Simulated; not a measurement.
## Charge state 0 of B_P in BP (F-43m)

Aim: the structure, spin and electronic states of B_P in BP (F-43m) with charge 0. The model is a cell of 54 host atoms with 1 P taken out and 1 B put in.

Method: plane-wave PAW DFT, r2SCAN and PBEsol; relaxation and single points of a defect supercell.

## Step 1: The starting structure

The cell holds 54 atoms: 28 B and 26 P. Cell: a = 9.623 Å, b = 9.623 Å, c = 9.623 Å, α = 60.0°, β = 60.0°, γ = 60.0°. It derives from BP (space group F-43m). Nearest the centre at fractional (0.250, 0.583, 0.583): B10 at 0.00 Å, B35 at 1.96 Å, B29 at 1.96 Å, B17 at 1.96 Å, B33 at 1.96 Å, P16 at 3.21 Å, P6 at 3.21 Å, P22 at 3.21 Å.

Coordinates:

```xyz
54
Lattice="0.0000 6.8048 6.8048 6.8048 0.0000 6.8048 6.8048 6.8048 0.0000" Properties=species:S:1:pos:R:3 pbc="T T T"
B     0.0000    0.0000    0.0000
P     3.4024    3.4024    3.4024
B     2.2683    2.2683    0.0000
P     5.6707    5.6707    3.4024
B     4.5365    4.5365    0.0000
P     7.9389    7.9389    3.4024
B     2.2683    0.0000    2.2683
P     5.6707    3.4024    5.6707
B     4.5365    2.2683    2.2683
B     7.9389    5.6707    5.6707
B     6.8048    4.5365    2.2683
P    10.2072    7.9389    5.6707
B     4.5365    0.0000    4.5365
P     7.9389    3.4024    7.9389
B     6.8048    2.2683    4.5365
P    10.2072    5.6707    7.9389
B     9.0731    4.5365    4.5365
P    12.4755    7.9389    7.9389
B     0.0000    2.2683    2.2683
P     3.4024    5.6707    5.6707
B     2.2683    4.5365    2.2683
P     5.6707    7.9389    5.6707
B     4.5365    6.8048    2.2683
P     7.9389   10.2072    5.6707
B     2.2683    2.2683    4.5365
P     5.6707    5.6707    7.9389
B     4.5365    4.5365    4.5365
P     7.9389    7.9389    7.9389
B     6.8048    6.8048    4.5365
P    10.2072   10.2072    7.9389
B     4.5365    2.2683    6.8048
P     7.9389    5.6707   10.2072
B     6.8048    4.5365    6.8048
P    10.2072    7.9389   10.2072
B     9.0731    6.8048    6.8048
P    12.4755   10.2072   10.2072
B     0.0000    4.5365    4.5365
P     3.4024    7.9389    7.9389
B     2.2683    6.8048    4.5365
P     5.6707   10.2072    7.9389
B     4.5365    9.0731    4.5365
P     7.9389   12.4755    7.9389
B     2.2683    4.5365    6.8048
P     5.6707    7.9389   10.2072
B     4.5365    6.8048    6.8048
P     7.9389   10.2072   10.2072
B     6.8048    9.0731    6.8048
P    10.2072   12.4755   10.2072
B     4.5365    4.5365    9.0731
P     7.9389    7.9389   12.4755
B     6.8048    6.8048    9.0731
P    10.2072   10.2072   12.4755
B     9.0731    9.0731    9.0731
P    12.4755   12.4755   12.4755
```

Screening for the image-charge correction: ε∞ = 9.31, ε0 = 9.42, computed on the host (DFPT, PBEsol, on the r2SCAN cell), and a cell off the functional's own equilibrium shifts the ionic part.

The cell's shortest repeat is 9.6 Å.

## Step 2: Geometry, r2SCAN

Each atom starts 0.05 Å or so off its site in a random direction: a symmetric start keeps its symmetry, and would miss off-centre moves and Jahn–Teller distortions. Forces are taken on a 2×2×2 shifted mesh.

The input, q0.relax/input.yaml:

```yaml
crystal:
  lattice:
    - [0.0, 2.26826757, 2.26826757]
    - [2.26826757, 0.0, 2.26826757]
    - [2.26826757, 2.26826757, 0.0]
  atoms:
    - { symbol: B, position: [0.0, 0.0, 0.0] }
    - { symbol: P, position: [0.75, 0.75, 0.75] }
  supercell: [3, 3, 3]
  defects: [{ substitution: { at: 9, symbol: B } }]
basis:
  ecutwfc: 500
  xc_grid: 2
hamiltonian:
  xc: r2scan
kpoints:
  mp_grid: { grid: [2, 2, 2], shift: [0.5, 0.5, 0.5] }
scf:
  occupations: { method: fixed }
  max_iter: 60
output:
  forces: true
  charged_corrections: { epsilon: 9.31, static_epsilon: 9.42 }
relax:
  f_tol: 0.02
  max_steps: 80
  random_displacement: { amplitude: 0.05, seed: 2601 }
checkpoint:
  write: "../q0.relax.run"
  compress: false
  write_wavefunctions: true
  write_every: 100000
```

Started as:

```sh
$ dft run input.yaml --threads 4 --pin off --max-ram 7536MiB --backend cpu --events-out ev --progress --plain --runs-dir out
```

Numbers of over 12 decimals in the logs are rounded to 6 here.

The program printed:

```text
[... repeated set-up lines and file paths are left out, and long positions are rounded to six places ...]
Engine: dft, aarch64-unknown-linux-gnu
Pseudopotentials: kind: paw
Pseudopotential: B, paw, valence charge 3, recommended cutoff 500 eV (meta_gga), B.paw
Pseudopotential: P, paw, valence charge 5, recommended cutoff 500 eV (meta_gga), P.paw
Functional definition: r2SCAN
  parameter k0 = 0.174
  parameter k1 = 0.065
  parameter a1 = 4.9479
  exchange = r2scan_x(k0 = k0, k1 = k1, a1 = a1)
  correlation = r2scan_c
Crystal: 54 atoms, lattice volume = 630.197 Å³
Basis set: ecut = 500 eV, 16049 PW (Γ), exchange–correlation on 144×144×144 points (8 copies of the dense FFT grid, shifted against one another)
Bands: 161, of which v1, the nominal top of the filled ones, is band 107 counted from 1 (106 counted from 0)
Symmetry: 1 space group operations
k-points: 4 of 8 (time reversal used)
Non-local potential: B, projectors of the file, l = 0: 2, l = 1: 2, l = 2: 1
Non-local potential: P, projectors of the file, l = 0: 2, l = 1: 2, l = 2: 2
PAW form: soft (Blöchl's): semilocal exchange-correlation on the pseudo side does not see the compensation charge
PAW frozen core: B, regenerated for the run's functional (the file was generated under x = pbe(κ = 0.804, μ = 0.219515), c = pbe(β = 0.066725))
PAW frozen core: P, regenerated for the run's functional (the file was generated under x = pbe(κ = 0.804, μ = 0.219515), c = pbe(β = 0.066725))
PAW one-centre angular grid: B, 302 points (default); XC on 160 Gauss nodes
PAW one-centre angular grid: P, 302 points (default); XC on 160 Gauss nodes
Initial density: superposition of atomic densities (neutral atoms: chi_scale 0, normalization atom), corrected by the library's trained network
Initial wavefunctions: pseudopotential atomic-orbital guess
Functional: x = r2scan, c = r2scan; τ floored in thin density (d = 2e-4 eV/Å³)
SCF iter   1: F=—  HF=-24141.610246 eV  |F-HF|=—  |Δ(HF+E_count)|=         —  Δρ=6.96e-3  dr2=6.13e-1  dr2_τ=3.45e0  ethr=1.77e-3  ⟨swp⟩=6.0  Hψ=2295  notcnv=0  defer=207
preconditioner: auto → Resta (q_TF=auto, 2.279 Å⁻¹)  ε∞=4.6  [insulator: Δε(μ)=0.114 eV  Ē_g=11.393 eV  n_scr=136 (ndim 8)  ℏωp=21.6 eV  f_vac=0.000  ε∞_Penn≈4.6]
SCF iter   2: F=—  HF=-24142.437112 eV  |F-HF|=—  |Δ(HF+E_count)|=   8.27e-1  Δρ=3.63e-3  dr2=6.03e-2  dr2_τ=3.91e-3  ethr=2.87e-4  ⟨swp⟩=3.0  Hψ=1003  notcnv=0  defer=208
SCF iter   3: F=—  HF=-24142.432468 eV  |F-HF|=—  |Δ(HF+E_count)|=   4.64e-3  Δρ=1.84e-3  dr2=1.37e-2  dr2_τ=3.18e-4  ethr=2.82e-5  ⟨swp⟩=2.8  Hψ=819  notcnv=0  defer=208
SCF iter   4: F=—  HF=-24142.431866 eV  |F-HF|=—  |Δ(HF+E_count)|=   6.02e-4  Δρ=1.94e-4  dr2=3.89e-4  dr2_τ=5.80e-5  ethr=6.42e-6  ⟨swp⟩=2.8  Hψ=869  notcnv=0  defer=208
SCF iter   5: F=—  HF=-24142.431643 eV  |F-HF|=—  |Δ(HF+E_count)|=   2.23e-4  Δρ=8.56e-5  dr2=8.50e-5  dr2_τ=5.47e-6  ethr=1.82e-7  ⟨swp⟩=2.5  Hψ=883  notcnv=0  defer=208
SCF iter   6: F=-24142.431635 eV  HF=-24142.431639 eV  |F-HF|=4.11e-6  |Δ(HF+E_count)|=   3.62e-6  Δρ=3.12e-5  dr2=9.80e-6  dr2_τ=6.24e-7  ethr=4.67e-9  ⟨swp⟩=4.0  Hψ=2147  notcnv=0
SCF 1 converged in 6 iterations: F = -24142.431635 eV  dr2 = 9.80e-6
  greatest PAW one-centre occupation: 0.776 electrons in one spin orbital (limit 2), on the P atom at site 13 (counted from 0), in its partial waves of l = 0
relax step   1: F+E_penalty+E_count = -24142.43163516 eV  Δ(F+E_penalty+E_count) = +0.000e0 eV  max|allowed force component| = 1.972e0 eV/Å  Δτ_max = 0.0000 Å  (6 SCF iters, dr2 threshold 1.00e-5 eV, accepted)
[... the SCF cycles and remarks between the steps are left out from here to the last step ...]
relax step   2: F+E_penalty+E_count = -24143.95898294 eV  Δ(F+E_penalty+E_count) = -1.527e0 eV  max|allowed force component| = 1.133e0 eV/Å  Δτ_max = 0.1109 Å  (6 SCF iters, dr2 threshold 1.00e-4 eV, accepted)
relax step   3: F+E_penalty+E_count = -24144.24418397 eV  Δ(F+E_penalty+E_count) = -2.852e-1 eV  max|allowed force component| = 8.618e-1 eV/Å  Δτ_max = 0.2000 Å  (6 SCF iters, dr2 threshold 8.02e-5 eV, accepted)
relax step   4: F+E_penalty+E_count = -24144.36576633 eV  Δ(F+E_penalty+E_count) = -1.216e-1 eV  max|allowed force component| = 1.175e-1 eV/Å  Δτ_max = 0.1285 Å  (5 SCF iters, dr2 threshold 1.00e-4 eV, accepted)
relax step   5: F+E_penalty+E_count = -24144.37101437 eV  Δ(F+E_penalty+E_count) = -5.248e-3 eV  max|allowed force component| = 6.315e-2 eV/Å  Δτ_max = 0.0195 Å  (5 SCF iters, dr2 threshold 8.62e-7 eV, accepted)
relax step   6: F+E_penalty+E_count = -24144.35087023 eV  Δ(F+E_penalty+E_count) = +2.014e-2 eV  max|allowed force component| = 4.922e-1 eV/Å  Δτ_max = 0.0640 Å  (7 SCF iters, rejected (line search))
relax step   7: F+E_penalty+E_count = -24144.37424713 eV  Δ(F+E_penalty+E_count) = -3.233e-3 eV  max|allowed force component| = 3.623e-2 eV/Å  Δτ_max = 0.0222 Å  (6 SCF iters, accepted)
relax step   8: F+E_penalty+E_count = -24144.37471538 eV  Δ(F+E_penalty+E_count) = -4.682e-4 eV  max|allowed force component| = 4.539e-2 eV/Å  Δτ_max = 0.0127 Å  (6 SCF iters, accepted)
relax step   9: F+E_penalty+E_count = -24144.37489134 eV  Δ(F+E_penalty+E_count) = -1.760e-4 eV  max|allowed force component| = 5.837e-3 eV/Å  Δτ_max = 0.0036 Å  (4 SCF iters, dr2 threshold 6.78e-7 eV, accepted)
iter 1 solved again at ethr=8.08e-11 eV; its pass at ethr=3.10e-3 eV (dr2=1.73e-7 eV) is discarded
SCF iter   1: F=—  HF=-24144.374891 eV  |F-HF|=—  |Δ(HF+E_count)|=         —  Δρ=4.24e-6  dr2=1.73e-7  dr2_τ=8.05e-9  ethr=8.08e-11  ⟨swp⟩=1.0  Hψ=1520  notcnv=0  defer=208
SCF iter   2: F=-24144.374891 eV  HF=-24144.374891 eV  |F-HF|=8.83e-9  |Δ(HF+E_count)|=   1.14e-9  Δρ=2.45e-6  dr2=2.65e-8  dr2_τ=8.51e-10  ethr=4.67e-11  ⟨swp⟩=3.0  Hψ=1980  notcnv=0
SCF 10 converged in 2 iterations: F = -24144.374891 eV  dr2 = 2.65e-8
relax step  10: F+E_penalty+E_count = -24144.37489142 eV  Δ(F+E_penalty+E_count) = -8.548e-8 eV  max|allowed force component| = 5.921e-3 eV/Å  Δτ_max = 0.0000 Å  (2 SCF iters, accepted)
NSCF: frozen V_eff on 4 k-points
the band table was solved once a step of the walk had ended and its energy, with any forces and stress, was formed, with the checks that follow a solve (3791 applications of the Hamiltonian). They found nothing against the state; [...]
iter 1 solved again at ethr=1.24e-11 eV; its pass at ethr=3.10e-3 eV (dr2=2.65e-8 eV) is discarded
SCF iter   1: F=—  HF=-24144.374891 eV  |F-HF|=—  |Δ(HF+E_count)|=         —  Δρ=2.45e-6  dr2=2.65e-8  dr2_τ=8.52e-10  ethr=1.24e-11  ⟨swp⟩=1.0  Hψ=1800  notcnv=0
SCF iter   2: F=-24144.374891 eV  HF=-24144.374891 eV  |F-HF|=3.58e-9  |Δ(HF+E_count)|=   6.89e-9  Δρ=1.51e-6  dr2=1.05e-8  dr2_τ=9.20e-11  ethr=1.24e-11  ⟨swp⟩=3.0  Hψ=1258  notcnv=0
SCF 11 converged in 2 iterations: F = -24144.374891 eV  dr2 = 1.05e-8
NSCF: frozen V_eff on 4 k-points
the band table was solved once a step of the walk had ended and its energy, with any forces and stress, was formed, with the checks that follow a solve (2380 applications of the Hamiltonian). They found nothing against the state; [...]
SCF converged after 2 iterations
Free energy (F): -24144.374891 eV
Harris-Foulkes:  -24144.374891 eV  (|F-HF|=3.58e-9)
Internal energy: -24144.374891 eV  (E = F + TS)
E sigma→0 (E₀):  -24144.374891 eV
Fermi energy:    9.040178 eV
--- Per-component energies (eV) ---
  E_band       = 483.052808
  E_kinetic    = 3233.247588
  E_local      = -1798.240056  (includes V_loc(G=0)·N_el)
  E_nonlocal   = 1171.686933
  E_hartree    = 454.278049
  E_xc         = -2423.476445
  E_vxc        = -2882.915056  (∫ρ·V_xc dr)
  E_paw        = -17210.968819  (= ΣΔE_a)
  E_vpaw       = -281.143580  (= ΣTr[D̂ρ^β])
  E_aug_tail   = -0.000028  (compensation charges beyond the density's cutoff)
  E_vtau       = 131.860953  (kinetic-family band-sum trace: ∫τ·v_τ [+ j·A + Jᵃ·Aᵃ] dr)
  E_ewald      = -7568.023839
  E_core_change = -2.878274  (= ΣΔE_core)
  E_smearing   = -0.000000  (= −TS)
  E_closure    = 0.000000  (closes the sum)
  Σ components = -24144.374891   (vs F -24144.374891, Δ=0.00e0)
--- Forces (eV/Å), atoms counted from 1 ---
  atom   1  B      0.00018635     0.00108071    -0.00059913
  atom   2  P     -0.00003905    -0.00281172     0.00122862
  [... 7 atoms left out ...]
  atom  10  B     -0.00274067    -0.00136899    -0.00230424
  [... 1 atom left out ...]
  atom  12  P      0.00138516    -0.00001461     0.00306625
  [... 3 atoms left out ...]
  atom  16  P      0.00215590    -0.00296929     0.00322275
  atom  17  B     -0.00316813     0.00332440    -0.00585712
  [... 10 atoms left out ...]
  atom  28  P     -0.00049181    -0.00036088     0.00301007
  atom  29  B     -0.00041689    -0.00109573    -0.00523981
  [... 3 atoms left out ...]
  atom  33  B     -0.00506950    -0.00195441     0.00035883
  [... 1 atom left out ...]
  atom  35  B      0.00259304     0.00591658    -0.00165123
  [... 12 atoms left out ...]
  atom  48  P     -0.00176249    -0.00219164     0.00352034
  [... 3 atoms left out ...]
  atom  52  P     -0.00067727     0.00018477     0.00299210
  [... 2 atoms left out ...]
  max |Σ_I F_I| component: 1.83e-3 eV/Å
--- Band table (eV) ---
  k-point 0: bands = ["-7.0406", "-6.0176", "-5.3936", "-5.3853", [... 153 left out ...] "15.1638", "15.1713", "15.5784", "15.5863"]
  k-point 1: bands = ["-6.7096", "-6.3409", "-6.0111", "-5.6975", [... 153 left out ...] "15.4119", "15.4198", "15.6076", "15.6698"]
  [... further k-points left out ...]
--- Relaxed structure (10 steps of the walk, 9 accepted, 0 SCFs on fresh bases) ---
  F+E_penalty+E_count = -24144.37489142 eV   max|allowed force component| = 5.921e-3 eV/Å
  atoms:
    - { symbol: B, position: [-0.000238, -0.000578, -0.000247] }
    - { symbol: P, position: [0.250269, 0.249508, 0.249592] }
    [... 7 atoms left out ...]
    - { symbol: B, position: [0.245975, 0.578597, 0.602761] }
    [... 1 atom left out ...]
    - { symbol: P, position: [0.250584, 0.583204, 0.913669] }
    [... 3 atoms left out ...]
    - { symbol: P, position: [0.250658, 0.912935, 0.584147] }
    - { symbol: B, position: [0.016030, 0.661142, 0.658144] }
    [... 10 atoms left out ...]
    - { symbol: P, position: [0.580304, 0.583282, 0.584150] }
    - { symbol: B, position: [0.328458, 0.348709, 0.658169] }
    [... 3 atoms left out ...]
    - { symbol: B, position: [0.331853, 0.664533, 0.335604] }
    [... 1 atom left out ...]
    - { symbol: B, position: [0.328093, 0.660766, 0.659383] }
    [... 12 atoms left out ...]
    - { symbol: P, position: [0.920531, 0.582675, 0.913297] }
    [... 3 atoms left out ...]
    - { symbol: P, position: [0.919812, 0.913124, 0.583402] }
    [... 2 atoms left out ...]
```

Wall time 3.9 min (4 threads of Arm Neoverse V1, shared host); peak memory 3 GiB; 15 min of CPU time.

Step by step:

```csv
step,energy less that of the first step (eV),largest force component (eV/Å)
1,0.0000,1.9723
2,-1.5273,1.1330
3,-1.8125,0.8618
4,-1.9341,0.1175
5,-1.9394,0.0631
6,-1.9192,0.4922
7,-1.9426,0.0362
8,-1.9431,0.0454
9,-1.9433,0.0058
10,-1.9433,0.0059
```

Relaxation step 6 was tried and not accepted.

The atoms that moved most (Å, from the sites as typed, ahead of the random displacement, the mean shift of all atoms taken out):

```csv
atom,dx,dy,dz,length
B10,0.106,0.106,-0.057,0.160
B35,-0.084,-0.084,-0.073,0.139
B29,0.053,-0.090,0.074,0.128
B17,-0.090,0.052,0.074,0.128
P26,0.025,0.015,-0.024,0.038
P14,0.015,0.025,-0.024,0.038
P48,-0.021,0.005,0.025,0.033
P6,0.004,-0.021,0.025,0.033
```

The largest force component ends at 0.0059 eV/Å, within the tolerance of 0.02 eV/Å. The energy fell by 1.94 eV, counted from the randomly displaced start.

Neighbours of B10 at the end:

```csv
atom,distance (Å)
B35,1.742
B29,1.816
B17,1.816
B33,2.100
P12,3.037
P48,3.062
P6,3.062
P28,3.154
P16,3.154
P52,3.183
P22,3.183
```

Among the atoms that came to bonding distance: B35–B10 1.74 Å (from 1.96).

[end of part 1 of 2]

[Logs are printed without paths, hosts, clocks, repeated set-up lines and the standing remarks that a program may print on its own settings, such as how far it seeks lower states.]

[Hosts, paths, dates, database ids (printed as entryN), source tags and the programs' standing remarks are cut or masked in the printed files.]

[A defect's name tells the site on which it was built; relaxed atoms can leave that site.]

[For some hosts the program warned that the k-mesh of the response run may be too coarse for force constants and the static dielectric constant; such warnings are not shown here.]
